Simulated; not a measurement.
**Mo_C (0) in a 128-atom cell of C (Fd-3m)**

How does the lattice of C (Fd-3m) respond to Mo_C at charge 0, and which states lie at the filling edge? The model is a cell of 128 host atoms with 1 C taken out and 1 Mo put in.

Main program and level: unnamed code; plane-wave PAW DFT, PBEsol; relaxation and single points of a defect supercell.

### Step 1. Set-up

The cell holds 128 atoms: 127 C and 1 Mo. Cell: a = 10.052 Å, b = 10.052 Å, c = 10.052 Å, α = 60.0°, β = 60.0°, γ = 60.0°. It derives from C (space group Fd-3m). Nearest the centre at fractional (0.500, 0.500, 0.500): Mo85 at 0.00 Å, C86 at 1.54 Å, C54 at 1.54 Å, C78 at 1.54 Å, C84 at 1.54 Å, C53 at 2.51 Å, C55 at 2.51 Å, C83 at 2.51 Å.

Screening for the image-charge correction: ε∞ = 5.87, ε0 = 5.87, from a response run on this crystal (DFPT, PBEsol) at that run's own cell.

The cell's shortest repeat is 10.1 Å.

The run is spin-polarised, with the moment locked to 2 μB.

### Step 2. Geometry, PBEsol

Random displacements of about 0.05 Å break the site symmetry at the start, so that the relaxation can reach a distorted minimum if there is one. Forces are taken at one point at (¼, ¼, ¼). The moment is locked at 2 μB to get this spin state; other moments, where tried, are runs of their own.

Input file q0_M2.relax/input.yaml:

```yaml
crystal:
  lattice:
    - [0.0, 7.10752372, 7.10752372]
    - [7.10752372, 0.0, 7.10752372]
    - [7.10752372, 7.10752372, 0.0]
  atoms:
    - { symbol: C, position: [0.0, 0.0, 0.0] }
    - { symbol: C, position: [0.0625, 0.0625, 0.0625] }
[... 19 atom lines left out ...]
    - { symbol: C, position: [0.0625, 0.5625, 0.5625] }
[... 1 atom line left out ...]
    - { symbol: C, position: [0.0625, 0.5625, 0.8125] }
[... 21 atom lines left out ...]
    - { symbol: C, position: [0.3125, 0.3125, 0.5625] }
    - { symbol: C, position: [0.25, 0.25, 0.75] }
    - { symbol: C, position: [0.3125, 0.3125, 0.8125] }
[... 3 atom lines left out ...]
    - { symbol: C, position: [0.3125, 0.5625, 0.3125] }
    - { symbol: C, position: [0.25, 0.5, 0.5] }
    - { symbol: C, position: [0.3125, 0.5625, 0.5625] }
    - { symbol: C, position: [0.25, 0.5, 0.75] }
    - { symbol: C, position: [0.3125, 0.5625, 0.8125] }
[... 2 atom lines left out ...]
    - { symbol: C, position: [0.25, 0.75, 0.25] }
    - { symbol: C, position: [0.3125, 0.8125, 0.3125] }
    - { symbol: C, position: [0.25, 0.75, 0.5] }
    - { symbol: C, position: [0.3125, 0.8125, 0.5625] }
    - { symbol: C, position: [0.25, 0.75, 0.75] }
[... 6 atom lines left out ...]
    - { symbol: C, position: [0.5625, 0.0625, 0.5625] }
[... 1 atom line left out ...]
    - { symbol: C, position: [0.5625, 0.0625, 0.8125] }
[... 3 atom lines left out ...]
    - { symbol: C, position: [0.5625, 0.3125, 0.3125] }
    - { symbol: C, position: [0.5, 0.25, 0.5] }
    - { symbol: C, position: [0.5625, 0.3125, 0.5625] }
    - { symbol: C, position: [0.5, 0.25, 0.75] }
    - { symbol: C, position: [0.5625, 0.3125, 0.8125] }
[... 1 atom line left out ...]
    - { symbol: C, position: [0.5625, 0.5625, 0.0625] }
    - { symbol: C, position: [0.5, 0.5, 0.25] }
    - { symbol: C, position: [0.5625, 0.5625, 0.3125] }
    - { symbol: Mo, position: [0.5, 0.5, 0.5] }
    - { symbol: C, position: [0.5625, 0.5625, 0.5625] }
    - { symbol: C, position: [0.5, 0.5, 0.75] }
    - { symbol: C, position: [0.5625, 0.5625, 0.8125] }
[... 1 atom line left out ...]
    - { symbol: C, position: [0.5625, 0.8125, 0.0625] }
    - { symbol: C, position: [0.5, 0.75, 0.25] }
    - { symbol: C, position: [0.5625, 0.8125, 0.3125] }
    - { symbol: C, position: [0.5, 0.75, 0.5] }
    - { symbol: C, position: [0.5625, 0.8125, 0.5625] }
[... 7 atom lines left out ...]
    - { symbol: C, position: [0.8125, 0.0625, 0.5625] }
[... 4 atom lines left out ...]
    - { symbol: C, position: [0.75, 0.25, 0.25] }
    - { symbol: C, position: [0.8125, 0.3125, 0.3125] }
    - { symbol: C, position: [0.75, 0.25, 0.5] }
    - { symbol: C, position: [0.8125, 0.3125, 0.5625] }
    - { symbol: C, position: [0.75, 0.25, 0.75] }
[... 2 atom lines left out ...]
    - { symbol: C, position: [0.8125, 0.5625, 0.0625] }
    - { symbol: C, position: [0.75, 0.5, 0.25] }
    - { symbol: C, position: [0.8125, 0.5625, 0.3125] }
    - { symbol: C, position: [0.75, 0.5, 0.5] }
[... 5 atom lines left out ...]
    - { symbol: C, position: [0.75, 0.75, 0.25] }
[... 4 atom lines left out ...]
    - { symbol: C, position: [0.8125, 0.8125, 0.8125] }
  host:
    repeats: [4, 4, 4]
    atoms:
      - { symbol: C, position: [0.0, 0.0, 0.0] }
      - { symbol: C, position: [0.25, 0.25, 0.25] }
basis:
  ecutwfc: 420
  xc_grid: 2
hamiltonian:
  xc: pbesol
  pseudopotentials: { kind: paw, paw: { folder: soft_1 }, xc_functional: pbe }
kpoints:
  mp_grid: { grid: [1, 1, 1], shift: [0.25, 0.25, 0.25] }
magnetization:
  spin_polarized: true
  initial_magnetization: 2
  spin_locking: { lock_magnetization: hard }
scf:
  occupations: { method: fixed }
  max_iter: 100
output:
  forces: true
  charged_corrections:
    epsilon: 5.87
    static_epsilon: 5.87
    defect_position: [0.5, 0.5, 0.5]
relax:
  f_tol: 0.02
  max_steps: 80
  random_displacement: { amplitude: 0.05, seed: 6425 }
checkpoint:
  write: "../q0_M2.relax.run"
  compress: false
  write_wavefunctions: true
  write_every: 100000
```

Started as:

```
> dft run input.yaml --threads 4 --pin off --max-ram 7536MiB --backend cpu --events-out ev --progress --plain --runs-dir out
```

Numbers of over 12 decimals in the logs are rounded to 6 here.

What it wrote:

```text
[... repeated set-up lines and file paths are left out, and long positions are rounded to six places ...]
Engine: dft, aarch64-unknown-linux-gnu
Pseudopotentials: kind: paw
Pseudopotential: C, paw, valence charge 4, recommended cutoff 420 eV (normal), soft_1/C.paw
Pseudopotential: Mo, paw, valence charge 14, recommended cutoff 420 eV (normal), soft_1/Mo.paw
Functional definition: PBEsol
  exchange = pbesol_x
  correlation = pbesol_c
Crystal: 128 atoms, lattice volume = 718.100 Å³
Basis set: ecut = 420 eV, 14163 PW (Γ), exchange–correlation on 144×144×144 points (8 copies of the dense FFT grid, shifted against one another)
Bands: 390, of which v1, the nominal top of the filled ones, is band 261 counted from 1 (260 counted from 0)
Symmetry: 1 space group operations
k-points: 1
Non-local potential: C, projectors of the file, l = 0: 2, l = 1: 2, l = 2: 1
Non-local potential: Mo, projectors of the file, l = 0: 3, l = 1: 2, l = 2: 2, l = 3: 1
PAW form: soft (Blöchl's): semilocal exchange-correlation on the pseudo side does not see the compensation charge
PAW frozen core: C, regenerated for the run's functional, and the local potential with it (the file was generated under x = pbe(κ = 0.804, μ = 0.219515), c = pbe(β = 0.066725))
PAW frozen core: Mo, regenerated for the run's functional, and the local potential with it (the file was generated under x = pbe(κ = 0.804, μ = 0.219515), c = pbe(β = 0.066725))
PAW one-centre angular grid: C, 110 points (default); XC on 64 Gauss nodes
PAW one-centre angular grid: Mo, 590 points (default); XC on 64 Gauss nodes
Initial density: superposition of atomic densities (chi_scale 0.1, normalization cell, long waves kept (reshape's long-wave potential 0.16 eV rms))
Starting moments: Σ|m| = 2 μB on 128 of 128 sites
Initial wavefunctions: pseudopotential atomic-orbital guess
Functional: x = pbesol(κ = 0.804, μ = 0.123457), c = pbesol(β = 0.046)
SCF iter   1: F=—  HF=-36229.644511 eV  |F-HF|=—  |Δ(HF+E_count)|=         —  Δρ=7.36e-2 (↑7.36e-2 ↓7.24e-2)  dr2=1.47e2  dr2_m=1.52e-2  M=2.000 μB ∫|m|=2.001 μB  β_m=0.30  ethr=3.10e-3  ⟨swp⟩=5.0  Hψ=2642  notcnv=0  defer=240
preconditioner: auto → Resta (q_TF=auto, 2.587 Å⁻¹)  ε∞=4.4  [insulator: Δε(μ)=0.276 eV  Ē_g=17.087 eV  n_scr=180 (ndim 8)  ℏωp=31.4 eV  f_vac=0.000  ε∞_Penn≈4.4]
spin=Collinear: Resta preconditioning applied to the charge; magnetization (m = ρ↑ − ρ↓) channel mixes plain (no charge-response kernel on spin).
SCF iter   2: F=—  HF=-36206.541460 eV  |F-HF|=—  |Δ(HF+E_count)|=    2.31e1  Δρ=5.34e-2 (↑5.23e-2 ↓5.34e-2)  dr2=5.66e1  dr2_m=3.91e-1  M=2.000 μB ∫|m|=2.022 μB  β_m=0.55  ethr=3.10e-3  ⟨swp⟩=3.0  Hψ=1330  notcnv=0  defer=253
SCF iter   3: F=—  HF=-36187.796234 eV  |F-HF|=—  |Δ(HF+E_count)|=    1.87e1  Δρ=1.66e-2 (↑1.63e-2 ↓1.66e-2)  dr2=1.07e1  dr2_m=1.04e-2  M=2.000 μB ∫|m|=2.141 μB  β_m=0.56  ethr=3.10e-3  ⟨swp⟩=2.5  Hψ=1196  notcnv=0  defer=250
SCF iter   4: F=—  HF=-36185.229021 eV  |F-HF|=—  |Δ(HF+E_count)|=    2.57e0  Δρ=6.50e-3 (↑3.46e-3 ↓6.50e-3)  dr2=1.15e0  dr2_m=4.19e-2  M=2.000 μB ∫|m|=2.254 μB  β_m=0.71  ethr=2.05e-3  ⟨swp⟩=3.0  Hψ=1332  notcnv=0  defer=248
SCF iter   5: F=—  HF=-36185.140333 eV  |F-HF|=—  |Δ(HF+E_count)|=   8.87e-2  Δρ=2.35e-3 (↑1.28e-3 ↓2.35e-3)  dr2=8.13e-2  dr2_m=9.02e-3  M=2.000 μB ∫|m|=2.221 μB  β_m=0.85  ethr=2.20e-4  ⟨swp⟩=3.0  Hψ=1070  notcnv=0  defer=254
SCF iter   6: F=—  HF=-36185.147842 eV  |F-HF|=—  |Δ(HF+E_count)|=   7.51e-3  Δρ=3.77e-4 (↑2.33e-4 ↓3.77e-4)  dr2=2.64e-3  dr2_m=2.36e-4  M=2.000 μB ∫|m|=2.194 μB  β_m=0.85  ethr=1.56e-5  ⟨swp⟩=2.5  Hψ=1321  notcnv=0  defer=254
SCF iter   7: F=—  HF=-36185.146963 eV  |F-HF|=—  |Δ(HF+E_count)|=   8.79e-4  Δρ=8.37e-5 (↑8.37e-5 ↓5.75e-5)  dr2=1.22e-4  dr2_m=1.09e-5  M=2.000 μB ∫|m|=2.188 μB  β_m=0.85  ethr=5.05e-7  ⟨swp⟩=2.5  Hψ=1065  notcnv=0  defer=254
SCF iter   8: F=—  HF=-36185.146959 eV  |F-HF|=—  |Δ(HF+E_count)|=   3.41e-6  Δρ=3.75e-5 (↑1.78e-5 ↓3.75e-5)  dr2=3.54e-5  dr2_m=2.53e-6  M=2.000 μB ∫|m|=2.186 μB  β_m=0.85  ethr=2.33e-8  ⟨swp⟩=2.0  Hψ=975  notcnv=0  defer=254
SCF iter   9: F=—  HF=-36185.146955 eV  |F-HF|=—  |Δ(HF+E_count)|=   4.10e-6  Δρ=1.40e-5 (↑5.23e-6 ↓1.40e-5)  dr2=4.96e-6  dr2_m=3.96e-7  M=2.000 μB ∫|m|=2.185 μB  β_m=0.84  ethr=1.92e-9  ⟨swp⟩=2.0  Hψ=2365  notcnv=0
SCF iter  10: F=-36185.146955 eV  HF=-36185.146955 eV  |F-HF|=1.67e-8  |Δ(HF+E_count)|=   7.39e-7  Δρ=2.09e-6 (↑1.86e-6 ↓2.09e-6)  dr2=5.21e-8  dr2_m=4.72e-9  M=2.000 μB ∫|m|=2.185 μB  ethr=9.49e-10  ⟨swp⟩=3.5  Hψ=1679  notcnv=0
SCF 1 converged in 10 iterations: F = -36185.146955 eV  dr2 = 5.21e-8
  greatest PAW one-centre occupation: 1.019 electrons in one spin orbital (limit 2), on the Mo atom at site 84 (counted from 0), in its partial waves of l = 1
relax step   1: F+E_penalty+E_count = -36185.14695464 eV  Δ(F+E_penalty+E_count) = +0.000e0 eV  max|allowed force component| = 1.939e1 eV/Å  Δτ_max = 0.0000 Å  (10 SCF iters, dr2 threshold 1.00e-5 eV, accepted)
[... the SCF cycles and remarks between the steps are left out from here to the last step ...]
relax step   2: F+E_penalty+E_count = -36203.79583079 eV  Δ(F+E_penalty+E_count) = -1.865e1 eV  max|allowed force component| = 7.245e0 eV/Å  Δτ_max = 0.1965 Å  (6 SCF iters, dr2 threshold 1.00e-4 eV, accepted)
relax step   3: F+E_penalty+E_count = -36208.16189737 eV  Δ(F+E_penalty+E_count) = -4.366e0 eV  max|allowed force component| = 1.118e0 eV/Å  Δτ_max = 0.1470 Å  (6 SCF iters, dr2 threshold 1.00e-4 eV, accepted)
relax step   4: F+E_penalty+E_count = -36208.27799467 eV  Δ(F+E_penalty+E_count) = -1.161e-1 eV  max|allowed force component| = 1.103e-1 eV/Å  Δτ_max = 0.0354 Å  (5 SCF iters, dr2 threshold 7.82e-5 eV, accepted)
relax step   5: F+E_penalty+E_count = -36208.21659460 eV  Δ(F+E_penalty+E_count) = +6.140e-2 eV  max|allowed force component| = 6.758e-1 eV/Å  Δτ_max = 0.0734 Å  (7 SCF iters, dr2 threshold 7.60e-7 eV, rejected (line search))
SCF iter   1: F=—  HF=-36208.275017 eV  |F-HF|=—  |Δ(HF+E_count)|=         —  Δρ=2.28e-3 (↑1.93e-3 ↓2.28e-3)  dr2=3.73e-2  dr2_m=1.39e-2  M=2.000 μB ∫|m|=2.185 μB  β_m=0.30  ethr=6.79e-5  ⟨swp⟩=6.0  Hψ=1505  notcnv=0  defer=253
SCF iter   2: F=—  HF=-36208.276494 eV  |F-HF|=—  |Δ(HF+E_count)|=   1.48e-3  Δρ=1.61e-3 (↑1.35e-3 ↓1.61e-3)  dr2=1.44e-2  dr2_m=7.43e-3  M=2.000 μB ∫|m|=2.185 μB  β_m=0.60  ethr=7.14e-6  ⟨swp⟩=2.5  Hψ=1112  notcnv=0  defer=254
SCF iter   3: F=—  HF=-36208.281849 eV  |F-HF|=—  |Δ(HF+E_count)|=   5.35e-3  Δρ=2.62e-4 (↑2.31e-4 ↓2.62e-4)  dr2=3.94e-4  dr2_m=2.44e-4  M=2.000 μB ∫|m|=2.185 μB  β_m=0.65  ethr=2.77e-6  ⟨swp⟩=3.0  Hψ=1074  notcnv=0  defer=253
SCF iter   4: F=—  HF=-36208.282075 eV  |F-HF|=—  |Δ(HF+E_count)|=   2.26e-4  Δρ=5.06e-5 (↑5.06e-5 ↓5.06e-5)  dr2=3.51e-5  dr2_m=8.89e-6  M=2.000 μB ∫|m|=2.185 μB  β_m=0.67  ethr=7.55e-8  ⟨swp⟩=3.0  Hψ=1067  notcnv=0  defer=247
SCF iter   5: F=—  HF=-36208.281430 eV  |F-HF|=—  |Δ(HF+E_count)|=   6.45e-4  Δρ=1.47e-5 (↑1.36e-5 ↓1.47e-5)  dr2=2.26e-6  dr2_m=4.73e-7  M=2.000 μB ∫|m|=2.185 μB  β_m=0.77  ethr=6.72e-9  ⟨swp⟩=3.0  Hψ=1061  notcnv=0  defer=244
SCF iter   6: F=—  HF=-36208.281431 eV  |F-HF|=—  |Δ(HF+E_count)|=   8.16e-7  Δρ=3.28e-6 (↑3.13e-6 ↓3.28e-6)  dr2=1.56e-7  dr2_m=2.27e-8  M=2.000 μB ∫|m|=2.185 μB  β_m=0.83  ethr=4.34e-10  ⟨swp⟩=3.0  Hψ=1060  notcnv=0  defer=244
SCF iter   7: F=-36208.281431 eV  HF=-36208.281431 eV  |F-HF|=6.33e-10  |Δ(HF+E_count)|=   4.72e-8  Δρ=6.94e-7 (↑5.93e-7 ↓6.94e-7)  dr2=5.59e-9  dr2_m=9.89e-10  M=2.000 μB ∫|m|=2.185 μB  ethr=1.92e-11  ⟨swp⟩=4.0  Hψ=1848  notcnv=0
SCF 6 converged in 7 iterations: F = -36208.281431 eV  dr2 = 5.59e-9
relax step   6: F+E_penalty+E_count = -36208.28143085 eV  Δ(F+E_penalty+E_count) = -3.436e-3 eV  max|allowed force component| = 1.431e-2 eV/Å  Δτ_max = 0.0149 Å  (7 SCF iters, accepted)
NSCF: frozen V_eff on 1 k-points
the band table was solved once a step of the walk had ended and its energy, with any forces and stress, was formed, with the checks that follow a solve (3695 applications of the Hamiltonian). They found nothing against the state; [...]
SCF converged after 7 iterations
Stability checked in part: among states of this total moment the steps that led to this state did not find it unstable. No probe was made; neither looks for a lower state of another moment (fixed_total_moment; see scf.lower_state_search)
Magnetization: 2.0000 μB (262.0000 up, 260.0000 down)
Absolute magnetization: 2.1859 μB (∫|ρ↑−ρ↓|, with the PAW one-centre terms)
Spin contamination: 0.0063 ħ² per cell (⟨S²⟩ above its minimum at these occupations)
Per-site moments (μB) at R_I (Å): [(-1.730392885873476e-6, 0.634235), (-5.958898178908983e-5, 0.634018), (4.243678517178637e-5, 0.633744), [... 125 left out ...]
Free energy (F): -36208.281431 eV
Harris-Foulkes:  -36208.281431 eV  (|F-HF|=6.33e-10)
Internal energy: -36208.281431 eV  (E = F + TS)
E sigma→0 (E₀):  -36208.281431 eV
Fermi energy:    15.021184 (↑ 15.021184, ↓ 13.671281) eV
--- Per-component energies (eV) ---
  E_band       = 2307.063609
  E_kinetic    = 11935.004197
  E_local      = -8006.574128  (includes V_loc(G=0)·N_el)
  E_nonlocal   = 3082.541991
  E_hartree    = 2086.043202
  E_xc         = -6220.248066
  E_vxc        = -7709.689344  (∫ρ·V_xc dr)
  E_paw        = -15366.562790  (= ΣΔE_a)
  E_vpaw       = -1166.308337  (= ΣTr[D̂ρ^β])
  E_aug_tail   = 0.002664  (compensation charges beyond the density's cutoff)
  E_ewald      = -23721.377564
  E_core_change = 2.889062  (= ΣΔE_core)
  E_smearing   = -0.000000  (= −TS)
  E_closure    = -0.000000  (closes the sum)
  Σ components = -36208.281431   (vs F -36208.281431, Δ=0.00e0)
--- Forces (eV/Å), atoms counted from 1 ---
  atom   1  C     -0.00021849    -0.00046131    -0.00049326
  atom   2  C      0.00002791     0.00038601    -0.00119423
  [... 50 atoms left out ...]
  atom  53  C      0.00445119    -0.00365741    -0.00119210
  atom  54  C      0.00779812     0.00226498     0.00913138
  atom  55  C      0.00547577     0.00021195     0.00096569
  [... 5 atoms left out ...]
  atom  61  C     -0.00009764     0.00459511    -0.00167852
  [... 16 atoms left out ...]
  atom  78  C      0.00074813     0.00395833     0.00714557
  atom  79  C      0.00331076     0.00413984    -0.00198279
  [... 4 atoms left out ...]
  atom  84  C      0.00636756     0.00467452    -0.00204244
  atom  85  Mo    -0.00058266    -0.00926527    -0.01430879
  atom  86  C      0.00283227    -0.00773461     0.00143853
  atom  87  C      0.00629752     0.00089317     0.00254482
  [... 41 atoms left out ...]
  max |Σ_I F_I| component: 2.16e-5 eV/Å
--- Band table (eV) ---
  k-point 0 ↑: bands = ["-45.1679", "-19.8938", "-19.8706", "-19.8701", [... 382 left out ...] "24.7271", "24.7727", "24.8125", "24.8126"]
  k-point 0 ↓: bands = ["-44.2343", "-18.8851", "-18.8835", "-18.8361", [... 382 left out ...] "24.7360", "24.7905", "24.8250", "24.8251"]
--- Relaxed structure (6 steps of the walk, 5 accepted, 0 SCFs on fresh bases) ---
  F+E_penalty+E_count = -36208.28143085 eV   max|allowed force component| = 1.431e-2 eV/Å
  atoms:
    - { symbol: C, position: [-0.000492, 0.000232, 0.000122] }
    - { symbol: C, position: [0.062042, 0.062770, 0.062649] }
    [... 50 atoms left out ...]
    - { symbol: C, position: [0.242286, 0.501496, 0.501403] }
    - { symbol: C, position: [0.272690, 0.576236, 0.576137] }
    - { symbol: C, position: [0.242789, 0.501308, 0.754882] }
    [... 5 atoms left out ...]
    - { symbol: C, position: [0.242762, 0.755017, 0.501201] }
    [... 16 atoms left out ...]
    - { symbol: C, position: [0.575521, 0.273377, 0.576156] }
    - { symbol: C, position: [0.500600, 0.243498, 0.754880] }
    [... 4 atoms left out ...]
    - { symbol: C, position: [0.575567, 0.576297, 0.273174] }
    - { symbol: Mo, position: [0.498335, 0.499000, 0.498770] }
    - { symbol: C, position: [0.574095, 0.574804, 0.574714] }
    - { symbol: C, position: [0.500773, 0.501478, 0.754352] }
    [... 41 atoms left out ...]
```

It took 3 min on 4 threads of Arm Neoverse V2, shared host; peak memory 3.4 GiB.

Relaxation path:

```csv
step,energy less that of the first step (eV),largest force component (eV/Å)
1,0.0000,19.3851
2,-18.6489,7.2449
3,-23.0149,1.1185
4,-23.1310,0.1103
5,-23.0696,0.6758
6,-23.1345,0.0143
```

Relaxation step 5 was tried and not accepted.

The atoms that moved most (Å, from the sites as typed, ahead of the random displacement, the mean shift of all atoms taken out):

```csv
atom,dx,dy,dz,length
C84,-0.184,-0.184,0.193,0.324
C78,-0.184,0.192,-0.184,0.323
C54,0.192,-0.184,-0.184,0.323
C86,0.172,0.172,0.171,0.297
C83,-0.043,-0.043,0.018,0.063
C77,-0.043,0.018,-0.043,0.063
C53,0.018,-0.042,-0.043,0.063
C91,-0.014,-0.041,0.042,0.060
```

The largest force component ends at 0.0143 eV/Å, within the tolerance of 0.02 eV/Å. The energy fell by 23.13 eV, counted from the randomly displaced start.

Neighbours of Mo85 at the end:

```csv
atom,distance (Å)
C84,1.852
C78,1.852
C54,1.852
C86,1.867
C83,2.547
C77,2.548
C53,2.548
C115,2.570
C91,2.570
C109,2.571
C61,2.571
C79,2.571
C55,2.572
C117,2.593
C93,2.593
C87,2.594
```

(Continued in part 2 of 2.)

[Logs are printed without paths, hosts, clocks, repeated set-up lines and the standing remarks that a program may print on its own settings, such as how far it seeks lower states.]

[Hosts, paths, dates, database ids (printed as entryN), source tags and the programs' standing remarks are cut or masked in the printed files.]

[A defect's name tells the site on which it was built; relaxed atoms can leave that site.]

[For some hosts the program warned that the k-mesh of the response run may be too coarse for force constants and the static dielectric constant; such warnings are not shown here.]
